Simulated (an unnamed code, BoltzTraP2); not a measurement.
**Strain and the band edges of AgBr**

Aim: how do the band edges of AgBr move and split under small strains? The cell was relaxed beforehand at this level; its volume lies 9.8 % under that of the starting entry.

Method: DFT LDA, scalar-relativistic, plane waves, PAW, in the unnamed code.

### Step 1. Set-up

It takes space group F-43m (No. 216, cubic). The conventional cell has a = 6.029 Å, b = 6.029 Å, c = 6.029 Å, α = 90.00°, β = 90.00°, γ = 90.00°. Ag has 4 Br at 2.61 Å nearest. Nearest to Br lie 4 Ag at 2.61 Å. Farther neighbours and most contacts between anions are not listed.

Coordinates:

```cif
data_structure
_symmetry_space_group_name_H-M 'P 1'
_symmetry_Int_Tables_number 1
_cell_length_a 4.2629
_cell_length_b 4.2629
_cell_length_c 4.2629
_cell_angle_alpha 60.000
_cell_angle_beta 60.000
_cell_angle_gamma 60.000
_cell_volume 54.78
loop_
_atom_site_label
_atom_site_type_symbol
_atom_site_fract_x
_atom_site_fract_y
_atom_site_fract_z
_atom_site_occupancy
Ag1 Ag 0.00000 0.00000 0.00000 1
Br2 Br 0.25000 0.25000 0.25000 1
```

### Step 2. Tight relaxation

The runs that follow take small differences, which need a base closer to rest than an ordinary relaxation gives.

Input file input.yaml:

```yaml
crystal:
  lattice:
    - [0.0, 3.0143333391, 3.0143333391]
    - [3.0143333391, 0.0, 3.0143333391]
    - [3.0143333391, 3.0143333391, 0.0]
  atoms:
    - { symbol: Ag, position: [0.0, 0.0, 0.0] }
    - { symbol: Br, position: [0.25, 0.25, 0.25] }
kpoints:
  mp_grid: { grid: [8, 8, 8] }
hamiltonian:
  xc: lda
scf:
  occupations: { method: fixed }
output:
  forces: true
  stress: true
  eigenvalues: true
relax:
  adjacent_minimum: "off"
  f_tol: 0.001
  max_steps: 60
  cell: { stress_tol: 0.01 }
```

On the command line:

```bash
$ dft run input.yaml --threads 2 --pin off --max-ram 5120MiB --backend cpu --events-out ev --progress --plain --runs-dir out
```

Numbers of over 12 decimals in the logs are rounded to 6 here.

The program printed:

```text
Engine: dft, aarch64-unknown-linux-gnu
Pseudopotentials: kind: paw
Pseudopotential: Ag, paw, valence charge 19, recommended cutoff 420 eV (normal), Ag.paw
Pseudopotential: Br, paw, valence charge 7, recommended cutoff 420 eV (normal), Br.paw
Functional definition: SPW92
  exchange = slater_x
  correlation = pw_c
Crystal: 2 atoms, lattice volume = 54.778 Å³
Basis set: ecut = 420 eV, 1067 PW (Γ)
[...]
--- Relaxed structure (1 steps of the walk, 1 accepted, 1 SCFs on fresh bases) ---
  F+E_penalty+E_count = -10152.41124003 eV   max|allowed force component| = 1.479e-16 eV/Å   (the final SCF, on the basis selected at the relaxed cell)
  cell:  # Å, volume = 54.7777 Å³
    - [0.0, 3.0143333391, 3.0143333391]
    - [3.0143333391, 0.0, 3.0143333391]
    - [3.0143333391, 3.0143333391, 0.0]
  atoms:
    - { symbol: Ag, position: [0.0, 0.0, 0.0] }
    - { symbol: Br, position: [0.25, 0.25, 0.25] }
[key lines of the parts left out:]
SCF converged after 6 iterations
Free energy (F): -10152.411240 eV
Fermi energy:    6.084556 eV
P = ⅓ Tr σ = 0.0036 GPa (0.036 kbar)
```

Elapsed: 2.9 s, on 2 threads of Arm Neoverse V2, shared host; peak memory 0.32 GiB.

Little changed from the start: no atom moved by 0.005 Å and no cell edge by 0.1 %.

Numbers from this step:

| Item | Value |
| --- | --- |
| free energy | -10152.4112 eV |
| pressure | 0.003594 GPa |
| energy per atom | -5076.2056 eV |
| volume per atom | 27.39 Å³ |
| VBM k | 0, 0, 0 |
| CBM k | 0, 0, 0 |
| gap on the ground-state mesh | 0.6764 eV |
| direct gap on the ground-state mesh | 0.6764 eV |

### Step 3. Curvature at the band edges

Central differences along 13 directions give the curvature at each extremum. Two step lengths are used, which the caption names.

input.yaml, the sections that differ from step 2:

```yaml
scf:
  occupations: { method: gaussian, width: 0.01 }
  n_extra_bands: 8
output:
  eigenvalues: true
  eigenstates:
    kpoints:
      - [0.0, 0.0, 0.0]
      - [0.0, 0.003837968, 0.003837968]
      - [0.003837968, 0.0, 0.003837968]
      - [0.003837968, 0.003837968, 0.0]
      - [0.002713853, 0.002713853, 0.005427707]
      - [-0.002713853, 0.002713853, 0.0]
      - [0.002713853, 0.005427707, 0.002713853]
      - [-0.002713853, 0.0, 0.002713853]
      [... 98 more points cut here ...]
checkpoint:
  read: start.run
  write: ck
  compress: false
  write_wavefunctions: false
  write_every: 100000
# crystal, kpoints, hamiltonian: as in step 2
# relax: removed
```

The program printed:

```text
[...]
Crystal: 2 atoms, lattice volume = 54.778 Å³
Basis set: ecut = 420 eV, 1067 PW (Γ)
Bands: 21, of which v1, the nominal top of the filled ones, is band 13 counted from 1 (12 counted from 0)
Symmetry: 24 space group operations
[...]
k-points: 29 of 512 (time reversal used)
[...]
--- Band table (eV; the first three rows and the last of 29) ---
  k-point 0: bands = [... 9 lower, 3.2231, 6.0846, 6.0846, 6.0846, 6.7610, 13.0502, 13.0502, 13.0502, ... 4 higher]
  k-point 1: bands = [... 9 lower, 3.2176, 5.4091, 5.9790, 5.9790, 7.4795, 12.6489, 13.2248, 13.2248, ... 4 higher]
  k-point 2: bands = [... 9 lower, 3.2211, 4.4998, 5.7206, 5.7206, 8.3992, 12.2758, 13.5068, 13.5068, ... 4 higher]
  k-point 28: bands = [... 9 lower, 3.4794, 3.6200, 3.7370, 4.6211, 11.4694, 11.6216, 13.0984, 13.9359, ... 4 higher]
[key lines of the parts left out:]
SCF converged after 2 iterations
Free energy (F): -10152.411240 eV
Fermi energy:    6.422861 eV
```

The job ended after 5.6 s (2 threads; peak memory 0.31 GiB; 11 s of CPU time).

This step gave:

- gap: 0.6764 eV
- least direct gap at the extrema: 0.6764 eV

Principal masses from central differences at 0.008 and 0.03 1/Å; none where several bands meet, where no mass tensor could be fitted or where the gap at the point is too small for a parabola. Band extrema:

```tsv
band	point	k1	k2	k3	valleys in the zone	degeneracy	E - E_VBM (eV)	direct gap there (eV)	m1 (m_e)	m2 (m_e)	m3 (m_e)	DOS mass of one valley (m_e)	conductivity mass (m_e)	non-parabolicity (1/eV)
conduction	Γ	0	0	0	1	1	0.6764	0.6764	0.137	0.137	0.137	0.137	0.137	-
valence	Γ	0	0	0	1	3	0	0.6764	-	-	-	-	-	-
```

The refined gap is 0.676 eV, within a few meV of the value on the ground-state mesh. The valence top is threefold here, which spin–orbit coupling would split.

### Step 4. Strained cell: uniform, +0.5 %

Uniform scaling of the cell gives the volume potentials and the stiffness against it.

The cell differs from the one that the last finished run ended in (a 4.263 → 4.284 Å, b 4.263 → 4.284 Å, c 4.263 → 4.284 Å).

Input file input.yaml:

```yaml
crystal:
  lattice:
    - [0.0, 3.0294050058, 3.0294050058]
    - [3.0294050058, 0.0, 3.0294050058]
    - [3.0294050058, 3.0294050058, 0.0]
  atoms:
    - { symbol: Ag, position: [0.0, 0.0, 0.0] }
    - { symbol: Br, position: [0.25, 0.25, 0.25] }
kpoints:
  mp_grid: { grid: [6, 6, 6] }
hamiltonian:
  xc: lda
scf:
  occupations: { method: gaussian, width: 0.01 }
  n_extra_bands: 8
output:
  forces: true
  stress: true
  eigenvalues: true
  eigenstates: { kpoints: [[0.0, 0.0, 0.0], [0.0, 0.0, 0.0]] }
  write_potential: true
  volumetric_format: npy
```

The program printed:

```text
[...]
Crystal: 2 atoms, lattice volume = 55.603 Å³
Basis set: ecut = 420 eV, 1067 PW (Γ)
Bands: 21, of which v1, the nominal top of the filled ones, is band 13 counted from 1 (12 counted from 0)
Symmetry: 24 space group operations
[...]
k-points: 16 of 216 (time reversal used)
[...]
k-point 0: bands = [... 9 lower, 3.0691, 5.8659, 5.8659, 5.8659, 6.5570, 12.8473, 12.8473, 12.8473, ... 4 higher]
  k-point 1: bands = [... 9 lower, 3.0623, 4.9078, 5.6904, 5.6904, 7.5849, 12.2612, 13.1222, 13.1222, ... 4 higher]
  k-point 2: bands = [... 9 lower, 3.0877, 3.7773, 5.3268, 5.3268, 8.5992, 12.1789, 13.3458, 13.3458, ... 4 higher]
  k-point 15: bands = [... 9 lower, 3.3027, 3.3320, 3.7772, 4.3781, 10.7566, 11.0487, 13.7965, 13.8748, ... 4 higher]
[key lines of the parts left out:]
SCF converged after 6 iterations
Free energy (F): -10152.408365 eV
Fermi energy:    6.211551 eV
P = ⅓ Tr σ = -0.6306 GPa (-6.306 kbar)
```

The job ended after 1.2 s (2 threads; peak memory 0.29 GiB).

From the run's Fermi level; bands 1 to 13 are filled. Levels at the listed points:

```tsv
k1	k2	k3	band 11 (eV)	band 12 (eV)	band 13 (eV)	band 14 (eV)	band 15 (eV)	band 16 (eV)
0	0	0	-0.3456	-0.3456	-0.3456	0.3455	6.636	6.636
0	0	0	-0.3456	-0.3456	-0.3456	0.3455	6.636	6.636
```

The pressure is -0.63 GPa.

The run ends at a pressure of -0.63 GPa.

### Step 5. Strained cell: uniform, -0.5 %

The opposite sign, so that central differences cancel the even orders.

The cell differs from the one that the last finished run ended in (a 4.284 → 4.242 Å, b 4.284 → 4.242 Å, c 4.284 → 4.242 Å).

input.yaml, the sections that differ from step 4:

```yaml
crystal:
  lattice:
    - [0.0, 2.9992616724, 2.9992616724]
    - [2.9992616724, 0.0, 2.9992616724]
    - [2.9992616724, 2.9992616724, 0.0]
  atoms:
    - { symbol: Ag, position: [0.0, 0.0, 0.0] }
    - { symbol: Br, position: [0.25, 0.25, 0.25] }
# kpoints, hamiltonian, scf, output: as in step 4
```

The program printed:

```text
[...]
Crystal: 2 atoms, lattice volume = 53.960 Å³
Basis set: ecut = 420 eV, 1067 PW (Γ)
Bands: 21, of which v1, the nominal top of the filled ones, is band 13 counted from 1 (12 counted from 0)
Symmetry: 24 space group operations
[...]
k-points: 16 of 216 (time reversal used)
[...]
k-point 0: bands = [... 9 lower, 3.3816, 6.3109, 6.3109, 6.3109, 6.9707, 13.2581, 13.2581, 13.2581, ... 4 higher]
  k-point 1: bands = [... 9 lower, 3.3741, 5.3111, 6.1253, 6.1253, 8.0250, 12.6806, 13.5441, 13.5441, ... 4 higher]
  k-point 2: bands = [... 9 lower, 3.4013, 4.1307, 5.7406, 5.7406, 9.0402, 12.6410, 13.7748, 13.7748, ... 4 higher]
  k-point 15: bands = [... 9 lower, 3.6270, 3.6596, 4.1087, 4.7458, 11.1607, 11.5645, 14.2823, 14.3312, ... 4 higher]
[key lines of the parts left out:]
SCF converged after 6 iterations
Free energy (F): -10152.408128 eV
Fermi energy:    6.640927 eV
P = ⅓ Tr σ = 0.7212 GPa (7.212 kbar)
```

Wall time 1.2 s (2 threads); peak memory 0.29 GiB.

From the run's Fermi level; bands 1 to 13 are filled. Levels at the listed points:

```tsv
k1	k2	k3	band 11 (eV)	band 12 (eV)	band 13 (eV)	band 14 (eV)	band 15 (eV)	band 16 (eV)
0	0	0	-0.33	-0.33	-0.33	0.3298	6.617	6.617
0	0	0	-0.33	-0.33	-0.33	0.3298	6.617	6.617
```

The pressure is 0.72 GPa.

The run ends at a pressure of 0.72 GPa.

### Step 6. Strained cell: along z, +0.5 %

A stretch along z lowers the symmetry: it can split degenerate edges and shift valleys on the z axis against those on x and y.

The cell differs from the one that the last finished run ended in (a 4.242 → 4.274 Å, b 4.242 → 4.274 Å, c 4.242 → 4.263 Å).

input.yaml, the sections that differ from step 5:

```yaml
crystal:
  lattice:
    - [0.0, 3.0143333391, 3.0294050058]
    - [3.0143333391, 0.0, 3.0294050058]
    - [3.0143333391, 3.0143333391, 0.0]
  atoms:
    - { symbol: Ag, position: [0.0, 0.0, 0.0] }
    - { symbol: Br, position: [0.25, 0.25, 0.25] }
# kpoints, hamiltonian, scf, output: as in step 5
```

The program printed:

```text
[...]
Crystal: 2 atoms, lattice volume = 55.052 Å³
Basis set: ecut = 420 eV, 1067 PW (Γ)
Bands: 21, of which v1, the nominal top of the filled ones, is band 13 counted from 1 (12 counted from 0)
Symmetry: 8 space group operations
[...]
k-points: 30 of 216 (time reversal used)
[...]
k-point 0: bands = [... 9 lower, 3.1754, 6.0063, 6.0152, 6.0152, 6.6929, 12.9776, 12.9852, 12.9852, ... 4 higher]
  k-point 1: bands = [... 9 lower, 3.1677, 5.0403, 5.8306, 5.8362, 7.7296, 12.3992, 13.2549, 13.2676, ... 4 higher]
  k-point 2: bands = [... 9 lower, 3.1919, 3.8937, 5.4600, 5.4659, 8.7443, 12.3307, 13.4713, 13.5033, ... 4 higher]
  k-point 29: bands = [... 9 lower, 3.3243, 3.6433, 4.2046, 4.2046, 9.8839, 10.8354, 14.3995, 16.4757, ... 4 higher]
[key lines of the parts left out:]
SCF converged after 6 iterations
Free energy (F): -10152.409809 eV
Fermi energy:    6.354073 eV
P = ⅓ Tr σ = -0.2051 GPa (-2.051 kbar)
```

It took 2 s on 2 threads; peak memory 0.32 GiB; 3.7 s of CPU time.

From the run's Fermi level; bands 1 to 13 are filled. Levels at the listed points:

```tsv
k1	k2	k3	band 11 (eV)	band 12 (eV)	band 13 (eV)	band 14 (eV)	band 15 (eV)	band 16 (eV)
0	0	0	-0.3478	-0.3389	-0.3389	0.3388	6.623	6.631
0	0	0	-0.3478	-0.3389	-0.3389	0.3388	6.623	6.631
```

At this level the gap is 0.68 eV on the k-mesh of the self-consistent run, which can miss the band edges.

### Step 7. Strained cell: along z, -0.5 %

The opposite sign, so that central differences cancel the even orders.

The cell differs from the one that the last finished run ended in (a 4.274 → 4.252 Å, b 4.274 → 4.252 Å, γ 59.8 → 60.2°).

input.yaml, as its differences from that of step 6:

```diff
@@ -2,4 +2,4 @@
   lattice:
-    - [0.0, 3.0143333391, 3.0294050058]
-    - [3.0143333391, 0.0, 3.0294050058]
+    - [0.0, 3.0143333391, 2.9992616724]
+    - [3.0143333391, 0.0, 2.9992616724]
     - [3.0143333391, 3.0143333391, 0.0]
```

The program printed:

```text
[...]
Crystal: 2 atoms, lattice volume = 54.504 Å³
Basis set: ecut = 420 eV, 1067 PW (Γ)
Bands: 21, of which v1, the nominal top of the filled ones, is band 13 counted from 1 (12 counted from 0)
Symmetry: 8 space group operations
[...]
k-points: 30 of 216 (time reversal used)
[...]
k-point 0: bands = [... 9 lower, 3.2797, 6.1576, 6.1576, 6.1664, 6.8308, 13.1170, 13.1170, 13.1249, ... 4 higher]
  k-point 1: bands = [... 9 lower, 3.2717, 5.1748, 5.9755, 5.9812, 7.8763, 12.5390, 13.3953, 13.4085, ... 4 higher]
  k-point 2: bands = [... 9 lower, 3.2965, 4.0115, 5.5979, 5.6039, 8.8913, 12.4847, 13.6137, 13.6470, ... 4 higher]
  k-point 29: bands = [... 9 lower, 3.4312, 3.7759, 4.3166, 4.3166, 9.9964, 10.9464, 14.6342, 16.6487, ... 4 higher]
[key lines of the parts left out:]
SCF converged after 6 iterations
Free energy (F): -10152.409747 eV
Fermi energy:    6.498617 eV
P = ⅓ Tr σ = 0.2452 GPa (2.452 kbar)
```

The job ended after 1.9 s (2 threads; peak memory 0.32 GiB).

From the run's Fermi level; bands 1 to 13 are filled. Levels at the listed points:

```tsv
k1	k2	k3	band 11 (eV)	band 12 (eV)	band 13 (eV)	band 14 (eV)	band 15 (eV)	band 16 (eV)
0	0	0	-0.341	-0.341	-0.3322	0.3322	6.618	6.618
0	0	0	-0.341	-0.341	-0.3322	0.3322	6.618	6.618
```

The run ends at a pressure of 0.25 GPa.

[end of part 1 of 2]

[Launcher and loader lines and one remark on files are left out of these logs.]

[Logs are printed without paths, hosts, clocks, repeated set-up lines and the standing remarks that a program may print on its own settings, such as how far it seeks lower states.]

[Hosts, paths, dates, database ids (printed as entryN), source tags and the programs' standing remarks are cut or masked in the printed files.]
